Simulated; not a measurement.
## Bands by layer and vacuum level of the (111) face of CsCl-type TiAl (slab Ti9Al8)

Wanted: the bands by layer, the work function or ionisation potential, and valence spectra of the (111) face of CsCl-type TiAl (slab Ti9Al8).

Method: DFT, PBEsol, plane-wave PAW, default files, scalar-relativistic, in the first sound run; inputs show where later runs differ.

## (1) Starting point

The cell holds 17 atoms: 9 Ti and 8 Al. Cell: a = 4.496 Å, b = 4.496 Å, c = 27.683 Å, α = 90.0°, β = 90.0°, γ = 60.0°. It derives from TiAl. How the cell was made: not stoichiometric; both faces alike. Regions: L1, 1 atom (1 Ti); L2, 1 atom (1 Al); L3, 1 atom (1 Ti); mid, 3 atoms (2 Al and 1 Ti); rest, 11 atoms (5 Al and 6 Ti). Vacuum lies along c.

## (2) Relaxation

Levels and vacuum steps follow bond lengths, so the atoms are relaxed first. 7 atoms are held to stand for the bulk.

Contents of input.yaml:

```yaml
crystal:
  lattice:
    - [4.4958754245, 0.0, 0.0]
    - [2.2479377122, 3.8935423298, 0.0]
    - [0.0, 0.0, 27.6834676494]
  atoms:
    - { symbol: Ti, position: [0.0, 0.0, 0.765202825] }
    - { symbol: Al, position: [0.333333333, 0.333333333, 0.732052472] }
    - { symbol: Ti, position: [0.666666667, 0.666666667, 0.698902119] }
    - { symbol: Al, position: [0.0, 0.0, 0.665751766] }
    - { symbol: Ti, position: [0.333333333, 0.333333333, 0.632601412] }
    - { symbol: Al, position: [0.666666667, 0.666666667, 0.599451059] }
    - { symbol: Ti, position: [0.0, 0.0, 0.566300706] }
    - { symbol: Al, position: [0.333333333, 0.333333333, 0.533150353] }
    - { symbol: Ti, position: [0.666666667, 0.666666667, 0.5] }
    - { symbol: Al, position: [0.0, 0.0, 0.466849647] }
    - { symbol: Ti, position: [0.333333333, 0.333333333, 0.433699294] }
    - { symbol: Al, position: [0.666666667, 0.666666667, 0.400548941] }
    - { symbol: Ti, position: [0.0, 0.0, 0.367398588] }
    - { symbol: Al, position: [0.333333333, 0.333333333, 0.334248234] }
    - { symbol: Ti, position: [0.666666667, 0.666666667, 0.301097881] }
    - { symbol: Al, position: [0.0, 0.0, 0.267947528] }
    - { symbol: Ti, position: [0.333333333, 0.333333333, 0.234797175] }
kpoints:
  mp_grid: { grid: [12, 12, 1] }
scf:
  occupations: { method: fermi_dirac, width: 0.05 }
  n_extra_bands: 14
hamiltonian:
  xc: pbesol
  pseudopotentials: { kind: paw }
output:
  forces: true
  write_potential: true
  volumetric_format: []
relax:
  f_tol: 0.03
  max_steps: 45
  constraints: [{ sites: [5, 6, 7, 8, 9, 10, 11] }]
```

Command:

```
$ dft run input.yaml --threads 4 --pin off --max-ram 14336MiB --backend cpu --events-out ev --progress --plain --runs-dir out
```

Numbers of over 12 decimals in the logs are rounded to 6 here.

The program printed:

```text
scf.n_extra_bands = 14 over 66 filled bands (N_el = 132.0): the run solves 80 bands
Engine: dft, aarch64-unknown-linux-gnu
Pseudopotentials: kind: paw
Pseudopotential: Ti, paw, valence charge 12, recommended cutoff 420 eV (normal), Ti.paw
Pseudopotential: Al, paw, valence charge 3, recommended cutoff 420 eV (normal), Al.paw
Functional definition: PBEsol
  exchange = pbesol_x
  correlation = pbesol_c
Crystal: 17 atoms, lattice volume = 484.596 Å³
Basis set: ecut = 420 eV, 9459 PW (Γ), exchange–correlation on 64×64×384 points (8 copies of the dense FFT grid, shifted against one another)
Bands: 80, of which v1, the nominal top of the filled ones, is band 66 counted from 1 (65 counted from 0)
Symmetry: 12 space group operations
Space group: P-3m1 (ITA 164), of the structure as read, at distance tolerance 7.9e-5 Å
k-points: 19 of 144
Non-local potential: Ti, projectors of the file, l = 0: 3, l = 1: 2, l = 2: 3, l = 3: 1
Non-local potential: Al, projectors of the file, l = 0: 2, l = 1: 2, l = 2: 1
PAW form: soft (Blöchl's): semilocal exchange-correlation on the pseudo side does not see the compensation charge
PAW frozen core: Ti, regenerated for the run's functional, and the local potential with it (the file was generated under x = pbe(κ = 0.804, μ = 0.219515), c = pbe(β = 0.066725))
PAW frozen core: Al, regenerated for the run's functional, and the local potential with it (the file was generated under x = pbe(κ = 0.804, μ = 0.219515), c = pbe(β = 0.066725))
PAW one-centre angular grid: Ti, 590 points (default); XC on 64 Gauss nodes
PAW one-centre angular grid: Al, 110 points (default); XC on 64 Gauss nodes
Initial density: superposition of atomic densities (neutral atoms: chi_scale 0, normalization atom), corrected by the library's trained network
Initial wavefunctions: pseudopotential atomic-orbital guess
Functional: x = pbesol(κ = 0.804, μ = 0.123457), c = pbesol(β = 0.046)
SCF iter   1: F=—  HF=-26460.945366 eV  |F-HF|=—  |Δ(HF+E_count)|=         —  Δρ=4.77e-3  dr2=9.12e-1  ethr=1.77e-3  ⟨swp⟩=8.1  Hψ=6855  notcnv=0
preconditioner: auto → LDOS  [metal: Δε(μ)=0.005 eV  Ē_g=3.323 eV  σ=0.050 eV  W_gap=0.03  n_scr=96 (ndim 8)  ℏωp=13.1 eV  f_vac=0.361  D(μ)=21.43/eV (n_scr^D=168)  β→1.0]
SCF iter   2: F=—  HF=-26460.917808 eV  |F-HF|=—  |Δ(HF+E_count)|=   2.76e-2  Δρ=2.14e-3  dr2=7.33e-2  ethr=6.91e-4  ⟨swp⟩=2.7  Hψ=1910  notcnv=0
SCF iter   3: F=—  HF=-26460.919668 eV  |F-HF|=—  |Δ(HF+E_count)|=   1.86e-3  Δρ=8.99e-4  dr2=4.78e-3  ethr=5.55e-5  ⟨swp⟩=2.5  Hψ=2098  notcnv=0
SCF iter   4: F=—  HF=-26460.919597 eV  |F-HF|=—  |Δ(HF+E_count)|=   7.16e-5  Δρ=2.49e-4  dr2=9.55e-4  ethr=3.62e-6  ⟨swp⟩=2.2  Hψ=2088  notcnv=0
SCF iter   5: F=—  HF=-26460.919573 eV  |F-HF|=—  |Δ(HF+E_count)|=   2.35e-5  Δρ=4.68e-5  dr2=3.03e-5  ethr=7.23e-7  ⟨swp⟩=2.0  Hψ=1866  notcnv=0
SCF iter   6: F=-26460.919564 eV  HF=-26460.919573 eV  |F-HF|=9.25e-6  |Δ(HF+E_count)|=   2.89e-7  Δρ=1.37e-5  dr2=1.15e-5  ethr=1.70e-8  ⟨swp⟩=17.5  Hψ=16130  notcnv=0
SCF 1 converged in 6 iterations: F = -26460.919564 eV  dr2 = 1.15e-5
  greatest PAW one-centre occupation: 0.999 electrons in one spin orbital (limit 2), on the Ti atom at site 14 (counted from 0), in its partial waves of l = 0
relax step   1: F+E_penalty+E_count = -26460.91956393 eV  Δ(F+E_penalty+E_count) = +0.000e0 eV  max|allowed force component| = 1.308e0 eV/Å  Δτ_max = 0.0000 Å  (6 SCF iters, dr2 threshold 2.25e-5 eV, accepted)
Initial density: handed on by an earlier stage of this run
Initial wavefunctions: those handed on with the density
SCF iter   1: F=—  HF=-26461.634741 eV  |F-HF|=—  |Δ(HF+E_count)|=         —  Δρ=1.85e-2  dr2=9.18e0  ethr=3.10e-3  ⟨swp⟩=5.9  Hψ=3783  notcnv=0
preconditioner: auto → LDOS  [metal: Δε(μ)=0.016 eV  Ē_g=3.385 eV  σ=0.050 eV  W_gap=0.08  n_scr=96 (ndim 8)  ℏωp=13.1 eV  f_vac=0.373  D(μ)=19.35/eV (n_scr^D=136)  β→1.0]
SCF iter   2: F=—  HF=-26461.399773 eV  |F-HF|=—  |Δ(HF+E_count)|=   2.35e-1  Δρ=7.60e-3  dr2=8.80e-1  ethr=3.10e-3  ⟨swp⟩=2.5  Hψ=2263  notcnv=0
SCF iter   3: F=—  HF=-26461.337955 eV  |F-HF|=—  |Δ(HF+E_count)|=   6.18e-2  Δρ=2.13e-3  dr2=1.30e-1  ethr=6.67e-4  ⟨swp⟩=2.6  Hψ=2283  notcnv=0
SCF iter   4: F=—  HF=-26461.332342 eV  |F-HF|=—  |Δ(HF+E_count)|=   5.61e-3  Δρ=5.74e-4  dr2=1.16e-2  ethr=9.85e-5  ⟨swp⟩=2.0  Hψ=1820  notcnv=0
SCF iter   5: F=—  HF=-26461.332394 eV  |F-HF|=—  |Δ(HF+E_count)|=   5.15e-5  Δρ=1.57e-4  dr2=3.35e-4  ethr=8.81e-6  ⟨swp⟩=2.0  Hψ=1952  notcnv=0
SCF iter   6: F=-26461.332377 eV  HF=-26461.332408 eV  |F-HF|=3.08e-5  |Δ(HF+E_count)|=   1.38e-5  Δρ=5.59e-5  dr2=6.80e-5  ethr=7.58e-8  ⟨swp⟩=14.9  Hψ=16464  notcnv=0
SCF 2 converged in 6 iterations: F = -26461.332377 eV  dr2 = 6.80e-5
  Residual-converged pass: ⟨swp⟩=1.1  Hψ=1599  notcnv=0  max |occ|·‖R‖ = 7.1e-9 eV (tolerance 1.0e-8 eV)  dr2=6.80e-5  dr2_onsite=1.23e-6  max |Δocc| = 4.4e-10
relax step   2: F+E_penalty+E_count = -26461.33237671 eV  Δ(F+E_penalty+E_count) = -4.128e-1 eV  max|allowed force component| = 4.068e-1 eV/Å  Δτ_max = 0.1949 Å  (6 SCF iters, dr2 threshold 1.00e-4 eV, accepted)
iter 1 solved again at ethr=1.96e-3 eV; its pass at ethr=3.10e-3 eV (dr2=2.58e0 eV) is discarded
SCF iter   1: F=—  HF=-26461.425856 eV  |F-HF|=—  |Δ(HF+E_count)|=         —  Δρ=7.44e-3  dr2=2.50e0  ethr=1.96e-3  ⟨swp⟩=1.0  Hψ=4354  notcnv=0
preconditioner: auto → LDOS  [metal: Δε(μ)=0.002 eV  Ē_g=3.384 eV  σ=0.050 eV  W_gap=0.01  n_scr=96 (ndim 8)  ℏωp=13.1 eV  f_vac=0.374  D(μ)=22.28/eV (n_scr^D=192)  β→1.0]
SCF iter   2: F=—  HF=-26461.383078 eV  |F-HF|=—  |Δ(HF+E_count)|=   4.28e-2  Δρ=1.98e-3  dr2=2.60e-2  ethr=1.89e-3  ⟨swp⟩=1.0  Hψ=1520  notcnv=0
SCF iter   3: F=—  HF=-26461.381959 eV  |F-HF|=—  |Δ(HF+E_count)|=   1.12e-3  Δρ=1.01e-3  dr2=9.69e-3  ethr=1.97e-5  ⟨swp⟩=3.1  Hψ=3187  notcnv=0
SCF iter   4: F=—  HF=-26461.380615 eV  |F-HF|=—  |Δ(HF+E_count)|=   1.34e-3  Δρ=2.34e-4  dr2=4.30e-4  ethr=7.34e-6  ⟨swp⟩=2.1  Hψ=2207  notcnv=0
SCF iter   5: F=—  HF=-26461.380646 eV  |F-HF|=—  |Δ(HF+E_count)|=   3.09e-5  Δρ=8.24e-5  dr2=8.91e-5  ethr=3.26e-7  ⟨swp⟩=3.2  Hψ=3301  notcnv=0
SCF iter   6: F=-26461.380636 eV  HF=-26461.380639 eV  |F-HF|=2.32e-6  |Δ(HF+E_count)|=   7.33e-6  Δρ=2.18e-5  dr2=7.71e-6  ethr=7.84e-9  ⟨swp⟩=13.7  Hψ=14635  notcnv=0
SCF 3 converged in 6 iterations: F = -26461.380636 eV  dr2 = 7.71e-6
relax step   3: F+E_penalty+E_count = -26461.38063630 eV  Δ(F+E_penalty+E_count) = -4.826e-2 eV  max|allowed force component| = 1.583e-1 eV/Å  Δτ_max = 0.0595 Å  (6 SCF iters, dr2 threshold 1.03e-5 eV, accepted)
[...]
relax step   4: F+E_penalty+E_count = -26461.39229649 eV  Δ(F+E_penalty+E_count) = -1.166e-2 eV  max|allowed force component| = 7.567e-2 eV/Å  Δτ_max = 0.0299 Å  (6 SCF iters, dr2 threshold 2.42e-6 eV, accepted)
[...]
relax step   5: F+E_penalty+E_count = -26461.39360143 eV  Δ(F+E_penalty+E_count) = -1.305e-3 eV  max|allowed force component| = 4.110e-2 eV/Å  Δτ_max = 0.0201 Å  (7 SCF iters, accepted)
SCF iter   1: F=—  HF=-26461.395064 eV  |F-HF|=—  |Δ(HF+E_count)|=         —  Δρ=9.93e-4  dr2=2.17e-2  ethr=1.88e-4  ⟨swp⟩=2.0  Hψ=2066  notcnv=0
preconditioner: auto → LDOS  [metal: Δε(μ)=0.004 eV  Ē_g=3.374 eV  σ=0.050 eV  W_gap=0.02  n_scr=96 (ndim 8)  ℏωp=13.1 eV  f_vac=0.373  D(μ)=21.29/eV (n_scr^D=168)  β→1.0]
SCF iter   2: F=—  HF=-26461.394058 eV  |F-HF|=—  |Δ(HF+E_count)|=   1.01e-3  Δρ=2.56e-4  dr2=3.47e-4  ethr=1.64e-5  ⟨swp⟩=1.0  Hψ=1748  notcnv=0
SCF iter   3: F=—  HF=-26461.394075 eV  |F-HF|=—  |Δ(HF+E_count)|=   1.75e-5  Δρ=1.06e-4  dr2=1.60e-4  ethr=2.63e-7  ⟨swp⟩=3.0  Hψ=2925  notcnv=0
SCF iter   4: F=—  HF=-26461.394059 eV  |F-HF|=—  |Δ(HF+E_count)|=   1.67e-5  Δρ=3.55e-5  dr2=9.32e-6  ethr=1.21e-7  ⟨swp⟩=2.0  Hψ=2496  notcnv=0
SCF iter   5: F=—  HF=-26461.394344 eV  |F-HF|=—  |Δ(HF+E_count)|=   2.85e-4  Δρ=7.84e-6  dr2=4.83e-7  ethr=7.06e-9  ⟨swp⟩=2.1  Hψ=2575  notcnv=0
SCF iter   6: F=-26461.394344 eV  HF=-26461.394344 eV  |F-HF|=5.76e-8  |Δ(HF+E_count)|=   1.22e-7  Δρ=2.71e-6  dr2=7.46e-8  ethr=7.58e-11  ⟨swp⟩=13.7  Hψ=12038  notcnv=0
SCF 6 converged in 6 iterations: F = -26461.394344 eV  dr2 = 7.46e-8
relax step   6: F+E_penalty+E_count = -26461.39434374 eV  Δ(F+E_penalty+E_count) = -7.423e-4 eV  max|allowed force component| = 5.086e-3 eV/Å  Δτ_max = 0.0136 Å  (6 SCF iters, accepted)
NSCF: frozen V_eff on 19 k-points
the band table was solved once a step of the walk had ended and its energy, with any forces and stress, was formed, with the checks that follow a solve (7273 applications of the Hamiltonian). They found nothing against the state; the energy, forces and stress were not computed again (output.eigenvalues in the input reference)
WARN: The output density's exchange-correlation potential varies sharply where the density is thin. Do not read a vacuum level from v_tot or v_xc, or from such a field of the output density. On a cell that repeats whose density bears no net charge and no dipole along the vacuum's axis use v_es (v_loc + v_h of the components); under efield.dipole_correction with no amplitude use v_es + v_field, which holds any externa [...]
SCF converged after 6 iterations
Free energy (F): -26461.394344 eV
Harris-Foulkes:  -26461.394344 eV  (|F-HF|=5.76e-8)
Internal energy: -26461.220425 eV  (E = F + TS)
E sigma→0 (E₀):  -26461.307385 eV
Entropy (-TS):   -0.173918 eV (-10.230 meV/atom)
Fermi energy:    5.064262 eV
--- Per-component energies (eV) ---
  E_band       = -2304.288940
  E_kinetic    = 2635.774005
  E_local      = -84292.017389  (includes V_loc(G=0)·N_el)
  E_nonlocal   = 179.127747
  E_hartree    = 41033.754708
  E_xc         = -1183.600528
  E_vxc        = -1323.945650  (∫ρ·V_xc dr)
  E_paw        = -12846.220931  (= ΣΔE_a)
  E_vpaw       = -1570.715693  (= ΣTr[D̂ρ^β])
  E_aug_tail   = 0.001040  (compensation charges beyond the density's cutoff)
  E_ewald      = 28010.553351
  E_core_change = 1.407571  (= ΣΔE_core)
  E_smearing   = -0.173918  (= −TS)
  E_closure    = 0.000000  (closes the sum)
  Σ components = -26461.394344   (vs F -26461.394344, Δ=0.00e0)
--- Forces (eV/Å), atoms counted from 1 ---
  atom   1  Ti    -0.00000000     0.00000000     0.00184954
  atom   2  Al    -0.00000000     0.00000000    -0.00500689
  atom   3  Ti     0.00000000    -0.00000000     0.00229566
  atom   4  Al     0.00000000    -0.00000000    -0.00508649
  atom   5  Ti     0.00000000    -0.00000000     0.00141442
  atom   6  Al     0.00000000     0.00000000     0.11176844
  atom   7  Ti    -0.00000000    -0.00000000    -0.23648405
  atom   8  Al    -0.00000000    -0.00000000    -0.13227208
  atom   9  Ti     0.00000000    -0.00000000     0.00000000
  atom  10  Al     0.00000000     0.00000000     0.13227208
  atom  11  Ti     0.00000000     0.00000000     0.23648405
  atom  12  Al    -0.00000000    -0.00000000    -0.11176844
  atom  13  Ti    -0.00000000     0.00000000    -0.00141442
  atom  14  Al    -0.00000000     0.00000000     0.00508649
  atom  15  Ti    -0.00000000     0.00000000    -0.00229566
  atom  16  Al     0.00000000    -0.00000000     0.00500689
  atom  17  Ti     0.00000000    -0.00000000    -0.00184954
  max |Σ_I F_I| component: 1.86e-17 eV/Å
--- Band table (eV; the first three rows and the last of 19) ---
  k-point 0: bands = [... 62 lower, 4.3718, 4.8849, 4.9403, 5.0892, 5.3409, 5.6307, 5.6307, 5.6944, ... 10 higher]
  k-point 1: bands = [... 62 lower, 4.3999, 5.0374, 5.0646, 5.2101, 5.3172, 5.4946, 5.4973, 5.7023, ... 10 higher]
  k-point 2: bands = [... 62 lower, 4.4809, 5.0537, 5.2275, 5.3013, 5.3079, 5.4371, 5.4404, 5.6033, ... 10 higher]
  k-point 18: bands = [... 62 lower, 4.6493, 4.8153, 4.8446, 4.8876, 4.8876, 5.0161, 5.0161, 5.1334, ... 10 higher]
--- Relaxed structure (6 steps of the walk, 6 accepted, 0 SCFs on fresh bases) ---
  F+E_penalty+E_count = -26461.39434374 eV   max|allowed force component| = 5.086e-3 eV/Å
  atoms:
    - { symbol: Ti, position: [-4.749861835336723e-17, -3.9728569018892724e-17, 0.755360] }
    - { symbol: Al, position: [0.333333, 0.333333, 0.735539] }
    - { symbol: Ti, position: [0.666667, 0.666667, 0.700980] }
    - { symbol: Al, position: [-4.245782175787082e-17, -3.9728569018892724e-17, 0.662294] }
    - { symbol: Ti, position: [0.333333, 0.333333, 0.631331] }
    - { symbol: Al, position: [0.666667, 0.666667, 0.599451] }
    - { symbol: Ti, position: [-3.9728569018892724e-17, -3.9728569018892724e-17, 0.566300706] }
    - { symbol: Al, position: [0.333333, 0.333333, 0.533150353] }
    - { symbol: Ti, position: [0.666667, 0.666667, 0.500000] }
    - { symbol: Al, position: [-3.9728569018892724e-17, -3.9728569018892724e-17, 0.466850] }
    - { symbol: Ti, position: [0.333333, 0.333333, 0.433699] }
    - { symbol: Al, position: [0.666667, 0.666667, 0.400549] }
    - { symbol: Ti, position: [-3.8725851679022057e-17, -3.9728569018892724e-17, 0.368669] }
    - { symbol: Al, position: [0.333333, 0.333333, 0.337706] }
    - { symbol: Ti, position: [0.666667, 0.666667, 0.299020] }
    - { symbol: Al, position: [-4.2480584657309746e-17, -3.972856901889272e-17, 0.264461] }
    - { symbol: Ti, position: [0.333333, 0.333333, 0.244640] }
```

Wall time 81 s (4 threads of Arm Neoverse V2, shared host); peak memory 1.6 GiB; 5.3 min of CPU time.

Relaxation path:

```tsv
step	energy less that of the first step (eV)	largest force component (eV/Å)
1	0.0000	1.3078
2	-0.4128	0.4068
3	-0.4611	0.1583
4	-0.4727	0.0757
5	-0.4740	0.0411
6	-0.4748	0.0051
```

Forces are held to the 12 operations that the run works with; a distortion that breaks them can't arise in this run.

The atoms that moved most (Å):

```tsv
atom	dx	dy	dz	length
Ti1	0.000	0.000	-0.272	0.272
Ti17	0.000	0.000	0.272	0.272
Al16	0.000	0.000	-0.097	0.097
Al2	0.000	0.000	0.097	0.097
Al4	0.000	0.000	-0.096	0.096
Al14	0.000	0.000	0.096	0.096
Ti3	0.000	0.000	0.058	0.058
Ti15	0.000	0.000	-0.058	0.058
```

This step gave:

```yaml
free_energy: -26461.3943 eV
energy_at_zero_smearing: -26461.3074 eV
smearing_term_ts: 0.1739 eV
fermi_energy: 5.064 eV
symmetry_operations: 12
work_function_upper_face: 3.255 eV
work_function_lower_face: 3.255 eV
```

The relaxation ends 28 meV an atom lower, with a largest force component of 0.0051 eV/Å on the free atoms.

(Part 1 of 3 ends here.)

[Logs are printed without paths, hosts, clocks, repeated set-up lines and the standing remarks that a program may print on its own settings, such as how far it seeks lower states.]

[Hosts, paths, dates, database ids (printed as entryN), source tags and the programs' standing remarks are cut or masked in the printed files.]

[Maps of the electrostatic potential energy from the program leave out the sawtooth potential of an applied field or a dipole correction, so their vacuum need not be flat; work functions include it.]
